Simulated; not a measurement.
# Charge state −2 of Zn_Se in ZnSe (F-43m), part 2 of 2

Wanted: the geometry of Zn_Se at charge −2 in ZnSe (F-43m), and the states that it brings. We take a cell of 54 host atoms with 1 Se taken out and 1 Zn put in.

Plane-wave PAW DFT, r2SCAN and PBEsol; relaxation and single points of a defect supercell at fixed charge in a uniform background.

So far: The structure; Relaxing the atoms, r2SCAN.

### Step 3. Levels and charges at this geometry

Level of this step: plane-wave PAW DFT, r2SCAN; single point of a charged defect supercell on the structure relaxed with r2SCAN; PAW set soft_1.

Defect states can disperse in a cell of this size, so the energy is taken again at a 2×2×2 shifted mesh, on the relaxed structure. This run also reports how far each state near the gap is spread, and the spin density at the nuclei.

The sampling is now a 2×2×2 shifted mesh.

Contents of qm2_M2.point/input.yaml:

```yaml
crystal:
  checkpoint: "../qm2_M2.relax.run"
  host: checkpoint
total_charge: -2
basis:
  ecutwfc: 500
  xc_grid: 2
hamiltonian:
  xc: r2scan
  pseudopotentials: { kind: paw, paw: { folder: soft_1 } }
kpoints:
  mp_grid: { grid: [2, 2, 2], shift: [0.5, 0.5, 0.5] }
magnetization:
  spin_polarized: true
  initial_magnetization: 2
  spin_locking: { lock_magnetization: hard }
scf:
  occupations: { method: fermi_dirac, width: 0.01 }
  max_iter: 80
output:
  forces: true
  eigenvalues: true
  charged_corrections:
    epsilon: 7.48
    static_epsilon: 10.54
    defect_position: [0.416667, 0.416667, 0.416667]
  eigenstates: { localisation: true }
  populations: true
  efg: {}
  band_densities: [{ bands: [v1, v1] }, { bands: [c1, c1] }]
  write_density: true
  write_potential: true
  volumetric_format: npy
checkpoint:
  read: "../qm2_M2.relax.run"
  write: "../qm2_M2.point.run"
  compress: false
  write_wavefunctions: false
  write_every: 100000
```

Command:

```bash
$ dft run input.yaml --threads 5 --pin off --max-ram 37683MiB --backend cuda --events-out ev --progress --plain --runs-dir out
```

Numbers of over 12 decimals in the logs are rounded to 6 here.

The program printed:

```text
[...]
crystal.checkpoint: the structure is that of <dir>, a `relax` run, at its step 7: its result, under r2scan at a charge of -2 e; 54 atoms read, 0 with a starting moment; crystal.structure_sha256 for this input is
[...]
concurrent solve slots: 4 of 5 are kept, ahead of what memory takes: no pass of the eigensolver takes more rounds on 4
[...]
GPU FFT provider: cuFFT
GPU libraries: cuBLAS 13.8.2, cuFFT 12.4.0, cuSOLVER 12.3.4
Crystal: 54 atoms, lattice volume = 1227.092 Å³
Basis set: ecut = 500 eV, 30923 PW (Γ), exchange–correlation on 180×180×180 points (8 copies of the dense FFT grid, shifted against one another)
Bands: 454, of which v1, the nominal top of the filled ones, is band 377 counted from 1 (376 counted from 0)
Symmetry: 1 space group operations
[...]
k-points: 4 of 8 (time reversal used)
[...]
Stability of the state it starts from, as read at its close in the collinear treatment: not read, because the mixer in use, unlike msr1, does not test its closes by its own steps (another_mixer); its run was given moments
Starting moments: Σ|m| = 2 μB on 54 of 54 sites; this step starts from the density that it was given
[...]
GPU buffer pool allocated for 729000 grid points (all kernels)
[...]
SCF iter  15: F=-235575.488473 eV  HF=-235575.488473 eV  |F-HF|=5.41e-9  |Δ(HF+E_count)|=   3.14e-9  Δρ=5.64e-7 (↑4.93e-7 ↓5.64e-7)  dr2=1.18e-8  dr2_τ=2.99e-11  dr2_m=3.54e-10  M=2.000 μB ∫|m|=2.166 μB  ethr=4.90e-12  ⟨swp⟩=9.6  Hψ=23017  notcnv=0
SCF 1 converged in 15 iterations: F = -235575.488473 eV  dr2 = 1.18e-8
[...]
this state was not tested for a lower state beside it, because the mixer in use, unlike msr1, does not test its closes by its own steps (another_mixer; see scf.mixing.algorithm and scf.lower_state_search)
SCF converged after 15 iterations
Magnetization: 2.0000 μB (378.0000 up, 376.0000 down)
Absolute magnetization: 2.1878 μB (∫|ρ↑−ρ↓|, with the PAW one-centre terms)
[...]
Per-site moments (μB) at R_I (Å): [(-0.000453131, 1.009664), (0.000233703, 1.009664), (0.00533762, 1.003697), [... 51 left out ...]
Free energy (F): -235575.488473 eV
[...]
Internal energy: -235575.488469 eV  (E = F + TS)
E sigma→0 (E₀):  -235575.488471 eV
Entropy (-TS):   -0.000004 eV (-0.000 meV/atom)
Fermi energy:    8.316472 (↑ 8.449892, ↓ 8.293566) eV
[...]
--- Forces (eV/Å), atoms counted from 1 ---
  atom   1  Zn     0.00086186     0.00125878     0.00291642
  atom   2  Se     0.03704333     0.03511645     0.03975116
  [... 13 atoms left out ...]
  atom  16  Se     0.00488894     0.01431017     0.07966371
  [... 10 atoms left out ...]
  atom  27  Zn    -0.17972473    -0.18520557    -0.25384015
  atom  28  Zn     0.27053379     0.27280488     0.29835097
  atom  29  Zn    -0.18860854    -0.19073978    -0.12953534
  atom  30  Se     0.04528660     0.04478759     0.00555176
  [... 1 atom left out ...]
  atom  32  Se     0.08293971     0.00469725     0.01593466
  atom  33  Zn    -0.19407958    -0.08879552    -0.16207882
  [... 6 atoms left out ...]
  atom  40  Se     0.01199703     0.00585027     0.08108948
  [... 3 atoms left out ...]
  atom  44  Se     0.00362125     0.08383981     0.01498599
  atom  45  Zn    -0.08538342    -0.19500125    -0.16095913
  [... 9 atoms left out ...]
  max |Σ_I F_I| component: 3.37e-4 eV/Å
--- PAW observables at the nuclei: V_zz in 10²¹ V/m², potentials from the cell's mean, atoms counted from 1 ---
  [... 30 lines on atoms farther from the defect left out ...]
  atom  16  Se V_zz =    -4.452884   η = 0.2076   by run symmetry: allowed
            electrostatic potential = -4710.049832 V   contact ρ = 269614.687158 e/Å³   contact ρ_s (e/Å³): all electrons +0.975118, valence +0.894648
  [... 20 lines on atoms farther from the defect left out ...]
  atom  27  Zn V_zz =    -3.553769   η = 0.2135   by run symmetry: allowed
[...]
atom  28  Zn V_zz =    -2.810412   η = 0.3290   by run symmetry: allowed
[...]
atom  29  Zn V_zz =    -2.976655   η = 0.2775   by run symmetry: allowed
[...]
atom  30  Se V_zz =    -3.163167   η = 0.0202   by run symmetry: allowed
[...]
atom  32  Se V_zz =    -4.549461   η = 0.2412   by run symmetry: allowed
[...]
atom  33  Zn V_zz =    -3.672023   η = 0.4036   by run symmetry: allowed
[...]
atom  40  Se V_zz =    -4.474583   η = 0.2104   by run symmetry: allowed
[...]
atom  44  Se V_zz =    -4.572760   η = 0.2415   by run symmetry: allowed
[...]
atom  45  Zn V_zz =    -3.718063   η = 0.4033   by run symmetry: allowed
[...]
--- Charged-cell corrections in eV (Makov–Payne, q = -2.000 e, ε = 7.480 of the electrons, 10.540 with the ions) ---
[...]
E_corr1          = +1.038710  (monopole, q²α_M/2εL)
  F Makov-Payne    = n/a  (the rows are of the electrons' constant alone; dft place-levels tells what screens the charge)
[...]
--- Band table (eV; the first three rows and the last of 8) ---
[...]
[... further k-points left out ...]
--- Löwdin populations: 54 sites ---
  site symbol       q [e]    m [muB]
     0     Zn     10.7165    -0.0009
     1     Se     17.1337     0.0016
  [... 13 atoms left out ...]
    15     Se     17.1307     0.0411
  [... 10 atoms left out ...]
    26     Zn     11.1239     0.1573
    27     Zn     11.4395     0.0111
    28     Zn     11.0963     0.2283
    29     Se     17.1289     0.0422
  [... 1 atom left out ...]
    31     Se     17.1326     0.0415
    32     Zn     11.1261     0.1952
  [... 6 atoms left out ...]
    39     Se     17.1308     0.0409
  [... 3 atoms left out ...]
    43     Se     17.1325     0.0412
    44     Zn     11.1284     0.1933
  [... 9 atoms left out ...]
  spilling = 0.008177 (of n_electrons = 754.000000)
--- Band densities, each state counted as filled ---
  window                                       electrons  max residual (eV)  cut levels
  bands: [v1, v1]                    1.000000 + 1.000000             1.9e-4           0
  bands: [c1, c1]                    1.000000 + 1.000000             2.0e-4           0
```

Run time: 38 s. Hardware: 1 × NVIDIA H100 80GB HBM3 with 5 threads of AMD EPYC 7R13 (Zen 3), shared host; peak memory 3.8 GiB; 2.6 min of CPU time.

Reading the cycles: dr2 is the Hartree energy of the density residual (eV), the measure of convergence; HF is the Harris–Foulkes estimate of the energy, which meets the free energy F at convergence.

Under r2SCAN at a 2×2×2 shifted mesh the largest force component on this structure is 0.30 eV/Å, so it isn't at rest in these settings.

From eigenstates.tsv, first k-point; energies on the run's zero. The participation number counts the atoms that a state is spread over, of 54; bands count from 0.

```csv
spin,band,energy (eV),occupation,participation,largest share on,share
down,370,5.535,1.00,39.0,Zn28,0.08
down,371,5.643,1.00,31.6,Se54,0.06
down,372,5.644,1.00,31.3,Se26,0.07
down,373,5.961,1.00,38.9,Se14,0.04
down,374,5.962,1.00,38.8,Se40,0.04
down,375,8.190,1.00,10.7,Zn27,0.22
down,376,8.708,0.00,47.6,Zn27,0.04
down,377,8.872,0.00,8.3,Zn29,0.24
down,378,8.918,0.00,8.4,Zn28,0.21
down,379,9.247,0.00,43.5,Zn53,0.03
down,380,9.578,0.00,33.6,Zn19,0.05
up,372,5.619,1.00,31.7,Se26,0.07
up,373,5.935,1.00,38.3,Se14,0.04
up,374,5.936,1.00,38.3,Se38,0.04
up,375,7.656,1.00,8.1,Zn27,0.24
up,376,8.192,1.00,7.9,Zn28,0.23
up,377,8.243,1.00,7.8,Zn28,0.23
up,378,8.656,0.00,48.2,Zn5,0.03
up,379,9.240,0.00,43.1,Zn53,0.03
up,380,9.556,0.00,33.2,Zn17,0.06
up,381,9.659,0.00,39.4,Zn5,0.05
up,382,9.660,0.00,39.2,Zn37,0.04
```

Under r2SCAN at the first k-point of a 2×2×2 shifted mesh, the highest filled state is spin up, spread over 8 of 54 atoms, and the lowest empty one, 0.41 eV above it, is spin up, spread over 48 of 54 atoms.

Valence electrons by atom (Löwdin), nearest atoms first, with the excess over far atoms of the same element, which can also hold differences between inequivalent host sites (the log counts sites from 0):

```csv
atom,distance from the centre (Å),electrons,excess
Zn28,0.09,11.440,0.720
Zn33,2.31,11.126,0.406
Zn45,2.31,11.128,0.409
Zn29,2.32,11.096,0.376
Zn27,2.36,11.124,0.404
Se16,3.99,17.131,0.000
Se40,4.00,17.131,0.001
Se32,4.01,17.133,0.002
```

The largest moments in the atoms' spheres: Zn28 0.12, Zn29 0.09, Zn33 0.08, Zn45 0.08, Zn27 0.06, Se24 0.03 μB.

Contact couplings A = (2/3) μ0 ge μB gN μN ρs / (2S h), for each element's most abundant magnetic isotope:

| atom | isotope | distance from the centre (Å) | contact spin density (e/Å³) | A (MHz) |
| --- | --- | --- | --- | --- |
| Zn29 | 67Zn | 2.32 | 9.38 | 194.7 |
| Zn33 | 67Zn | 2.31 | 7.89 | 163.8 |
| Zn45 | 67Zn | 2.31 | 7.80 | 162.0 |
| Zn27 | 67Zn | 2.36 | 6.36 | 132.1 |
| Se30 | 77Se | 4.01 | 1.09 | 69.2 |
| Se26 | 77Se | 4.03 | 0.981 | 62.2 |
| Se16 | 77Se | 3.99 | 0.975 | 61.9 |
| Se40 | 77Se | 4.00 | 0.972 | 61.7 |
| Se12 | 77Se | 4.01 | 0.846 | 53.7 |
| Se24 | 77Se | 4.02 | 0.830 | 52.7 |

Spin density in the ac plane at fractional y = 0.417, through the centre, with atoms of Se and Zn within 0.45 Å of it.

Ten even steps from '0' (-0.004 e/Å³) to '9' (0.069 e/Å³), each cell a mean:
```
0000000000001111100000000011111000
0000000000011111100000000000000000
1000000000011111000000000000000011
2100000000001121100000000000000011
2200000000000112110000000000000011
1100110000011000100000000000000001
0001221000001211000000000000000000
0011220001110112100000000000000000
0000100013332100000000000000000000
0000000124666521000000000000000000
0000000124799853100000000000000000
0000000123578764211000000000000000
1001100123442134432100111011100011
2100210124552452344310011001111011
1100210024675262157642002100111111
1100110013579754468753100110001000
0000000001346776556653200000000000
0000000000123444333332100000000000
0000000000000111111111000000000000
0000000000011100000000011100000000
0000000000012221000000123210000000
0000000000000001100000121000000000
0000000000001100000000000001110000
0000000000011221100000000012211000
```
Columns run along a (12.0 Å), rows up along c (12.0 Å). Atoms in or near the plane, at fractional coordinates: Se at (0.08, 0.08), Se at (0.08, 0.42), Se at (0.08, 0.75), Se at (0.42, 0.08), Zn at (0.41, 0.41), Se at (0.42, 0.75), Se at (0.75, 0.08), Se at (0.75, 0.42), Se at (0.75, 0.75).

Valence density in the ac plane at fractional y = 0.417, through the centre, with atoms of Se and Zn within 0.45 Å of it. It is the smooth field of the valence electrons, not physical close to the nuclei.

Values in e/Å³, 13 rows by 16 columns, each cell a mean:
```
 0  0  0  0  0  0  0  0  0  0  0  0  0  0  0  0
 0  0  0  0  0  0  0  0  0  0  0  0  0  0  0  0
 2  7  0  0  0  1  8  2  0  0  0  6  4  0  0  0
 2 18  2  0  0  1 13  8  0  0  0  6 14  1  0  0
 0  0  0  0  0  1  0  0  0  0  1  0  0  0  0  1
 0  0  0  0  0  0  0  0  0  0  0  0  0  0  0  0
 1  1  0  0  0  0  1  0  0  0  0  2  1  0  0  0
 4 22  2  0  0  1 15  5  0  0  0  9 18  1  0  0
 0  1  1  0  0  0  1  1  0  1  1  0  1  1  0  0
 0  0  0  0  0  0  0  0  0  0  0  0  0  0  0  0
 1  0  0  0  0  0  1  0  0  0  0  1  0  0  0  0
 3 18  1  0  0  1 17  4  0  0  0  9 13  0  0  0
 1  7  2  0  0  0  5  4  0  0  0  2  7  1  0  0
```
Columns run along a (12.0 Å), rows up along c (12.0 Å). Atoms in or near the plane, at fractional coordinates: Se at (0.08, 0.08), Se at (0.08, 0.42), Se at (0.08, 0.75), Se at (0.42, 0.08), Zn at (0.41, 0.41), Se at (0.42, 0.75), Se at (0.75, 0.08), Se at (0.75, 0.42), Se at (0.75, 0.75).

Electrostatic potential energy in the ac plane at fractional y = 0.417, through the centre, with atoms of Se and Zn within 0.45 Å of it. With pseudopotentials it is smooth inside the atoms' cores, unlike the true potential.

Values in eV, 13 rows by 16 columns, each cell a mean:
```
  0   7   7   8  -1  -6   7   7   8   3  -8   4   8   8   7  -6
  4   8  11  11   9   4   6  10  11  10   6   4   9  11  11   8
 -7  -1   4  11   9  -5  -1   0   9  10   1  -4  -2   7  10   7
 -2   3  -6   7   7   2   0  -3   2   6   4  -3   1  -3   7   5
  0   3   2   7  -3  -6   4   1   6   1  -9   4   2   4   5  -9
  3   9  11  11   8   1   7  11  11   9   3   5  10  11  10   5
 -5  -1   8  12  11   0  -3   7  12  11   3  -5   0  10  11   6
 -4   8  -3   9   9  -2 -13 -10   7   8   4  -1   5  -1   8   7
  1  -2  -3   6  -2  -1  -1  -5   6  -5  -7   2  -3  -1   4  -5
  2   9  10  10   6   1   8  11  11   7  -2   5  10  10   9   1
  0   3  10  11  10   2   2   9  12  11   6   0   6  11  11   8
 -6   4  -1   9   9  -5   4  -2   8  10   2  -1   1   3  10   7
  1  -2  -7   5   2   2  -2  -6   2   2   1  -1  -3  -4   5   1
```
Columns run along a (12.0 Å; values clipped at the 3rd and 97th percentile), rows up along c (12.0 Å). Atoms in or near the plane, at fractional coordinates: Se at (0.08, 0.08), Se at (0.08, 0.42), Se at (0.08, 0.75), Se at (0.42, 0.08), Zn at (0.41, 0.41), Se at (0.42, 0.75), Se at (0.75, 0.08), Se at (0.75, 0.42), Se at (0.75, 0.75).

### Step 4. Single point on the relaxed structure, PBEsol

PBEsol on the same structure is run to see how far the result rests on the functional, though not on the errors that semilocal functionals share.

Contents of qm2_M2.pbesol/input.yaml:

```yaml
crystal:
  checkpoint: "../qm2_M2.relax.run"
  host: checkpoint
total_charge: -2
basis:
  ecutwfc: 420
  xc_grid: 2
hamiltonian:
  xc: pbesol
  pseudopotentials: { kind: paw, paw: { folder: soft_1 }, xc_functional: pbe }
kpoints:
  mp_grid: { grid: [2, 2, 2], shift: [0.5, 0.5, 0.5] }
magnetization:
  spin_polarized: true
  initial_magnetization: 2
  spin_locking: { lock_magnetization: hard }
scf:
  occupations: { method: fermi_dirac, width: 0.01 }
  max_iter: 80
output:
  forces: true
  eigenvalues: true
  charged_corrections:
    epsilon: 7.48
    static_epsilon: 10.54
    defect_position: [0.416667, 0.416667, 0.416667]
checkpoint:
  write: "../qm2_M2.pbesol.run"
  compress: false
  write_wavefunctions: false
  write_every: 100000
```

The program printed:

```text
[...]
GPU FFT provider: cuFFT
GPU libraries: cuBLAS 13.8.2, cuFFT 12.4.0, cuSOLVER 12.3.4
Crystal: 54 atoms, lattice volume = 1227.092 Å³
Basis set: ecut = 420 eV, 23973 PW (Γ), exchange–correlation on 162×162×162 points (8 copies of the dense FFT grid, shifted against one another)
Bands: 454, of which v1, the nominal top of the filled ones, is band 377 counted from 1 (376 counted from 0)
Symmetry: 1 space group operations
[...]
k-points: 4 of 8 (time reversal used)
[...]
Starting moments: Σ|m| = 2 μB on 54 of 54 sites
[...]
GPU buffer pool allocated for 531441 grid points (all kernels)
[...]
SCF iter   1: F=—  HF=-232927.508397 eV  |F-HF|=—  |Δ(HF+E_count)|=         —  Δρ=2.86e-2 (↑2.82e-2 ↓2.86e-2)  dr2=7.30e1  dr2_m=1.29e-1  M=2.000 μB ∫|m|=2.019 μB  β_m=0.30  ethr=3.10e-3  ⟨swp⟩=6.0  Hψ=15090  notcnv=0  defer=98
[...]
atom   1  Zn    -0.00316349    -0.00272416    -0.00113588
  atom   2  Se     0.04169704     0.03949296     0.04218022
  [... 13 atoms left out ...]
  atom  16  Se    -0.03827579     0.06122547     0.08333069
  [... 10 atoms left out ...]
  atom  27  Zn    -0.31015741    -0.31377821    -0.33547001
  atom  28  Zn     0.29863568     0.29633043     0.27902056
  atom  29  Zn    -0.11346114    -0.11433754    -0.17560052
  atom  30  Se     0.01215662     0.01168209     0.00975722
  [... 1 atom left out ...]
  atom  32  Se     0.08234620     0.04973178    -0.02454135
  atom  33  Zn    -0.10033916    -0.19603345    -0.08849220
  [... 6 atoms left out ...]
  atom  40  Se     0.05925511    -0.03867727     0.08457270
  [... 3 atoms left out ...]
  atom  44  Se     0.05030013     0.08355960    -0.02766389
  atom  45  Zn    -0.19517281    -0.09884208    -0.08619540
  [... 9 atoms left out ...]
  max |Σ_I F_I| component: 1.07e-5 eV/Å
[...]
E_corr1          = +1.038710  (monopole, q²α_M/2εL)
[...]
--- Band table (eV; the first three rows and the last of 8) ---
[...]
[... further k-points left out ...]
[key lines of the parts left out:]
SCF converged after 18 iterations
Magnetization: 2.0000 μB (378.0000 up, 376.0000 down)
Free energy (F): -232910.773667 eV
Fermi energy:    8.178698 (↑ 8.260450, ↓ 7.988869) eV
```

The job ended after 6.4 s (1 × NVIDIA H100 80GB HBM3 with 5 threads; peak memory 1.6 GiB).

Under PBEsol at a 2×2×2 shifted mesh the largest force component on this structure is 0.34 eV/Å, so it isn't at rest in these settings.

The largest moments in the atoms' spheres: Zn28 0.11, Zn29 0.08, Zn33 0.07, Zn45 0.07, Zn27 0.07, Se24 0.03 μB.

From the caveats of place-levels on the r2SCAN run of this state at a 2×2×2 shifted mesh, each cut to its opening words:

- charge −2 (2 μB): its alignment with the host at atomic sites is doubtful: the mean over the far sites moves by +0.1258 eV from their farther parts to their nearer, more than [...]
- charge −2 (2 μB): the host's ions (past the first shell or, of a walk that freed a part, those that it held) aren't shown at rest: they stand up to 0.060 Å off their sites, 0.67 [...]
- charge −2 (2 μB): flagged: stability check not made

### Step 5. Outcome

```json
{"charge": "−2", "total moment": "2.00 μB, locked in the input", "energy over the lowest state of this charge, uncorrected": "0.36 eV", "energy gained in the first finished relaxation of this state as set up": "0.83 eV, from the randomly displaced start", "largest displacement from the ideal sites (r2SCAN)": "0.17 Å", "neighbours of Zn28 (r2SCAN)": "Zn 2.27, Zn 2.34, Zn 2.34, Zn 2.36, Se 3.96, Se 4.00, Se 4.00, Se 4.00, Se 4.00, Se 4.01, Se 4.01, Se 4.02, Se 4.02 Å", "move of Zn28 off its site": "0.09 Å", "highest filled state at the first k-point": "spin up, spread over 8 of 54 atoms", "lowest empty state at the first k-point": "0.41 eV above it, spin up, spread over 48 of 54 atoms"}
```

What this shows: At charge −2 the cell relaxes by 0.83 eV from its start (a figure that depends in part on that start) in its first finished relaxation; after the last one (r2SCAN) atoms stand up to 0.17 Å from the ideal sites; at the first k-point the highest filled state is spread over 8 of 54 atoms and the lowest empty one lies 0.41 eV above it. place-levels (r2SCAN) holds charge −2 at 0 μB (lowest) and 2 μB (0.38 eV over the lowest), and puts (−1/−2) at 1.91 eV (with band filling) above the valence top, with a gap of 1.86 eV. Another run of this charge, with another spin or start, lies 0.36 eV lower under r2SCAN at a 2×2×2 shifted mesh, so this is not the ground state. The energy fell by 0.834 eV from the randomly displaced start; against the sites as typed, Zn45 ends farthest off, by 0.17 Å, once the mean shift is taken out. Under r2SCAN at a 2×2×2 shifted mesh the largest force component on this structure is 0.30 eV/Å, so it isn't at rest in these settings. What this leaves open: r2SCAN makes the gap too small and tends to spread out bound carriers; force components of up to 0.30 eV/Å remain in a run at the final settings.

[Logs are printed without paths, hosts, clocks, repeated set-up lines and the standing remarks that a program may print on its own settings, such as how far it seeks lower states.]

[Hosts, paths, dates, database ids (printed as entryN), source tags and the programs' standing remarks are cut or masked in the printed files.]

[A defect's name tells the site on which it was built; relaxed atoms can leave that site.]

[For some hosts the program warned that the k-mesh of the response run may be too coarse for force constants and the static dielectric constant; such warnings are not shown here.]
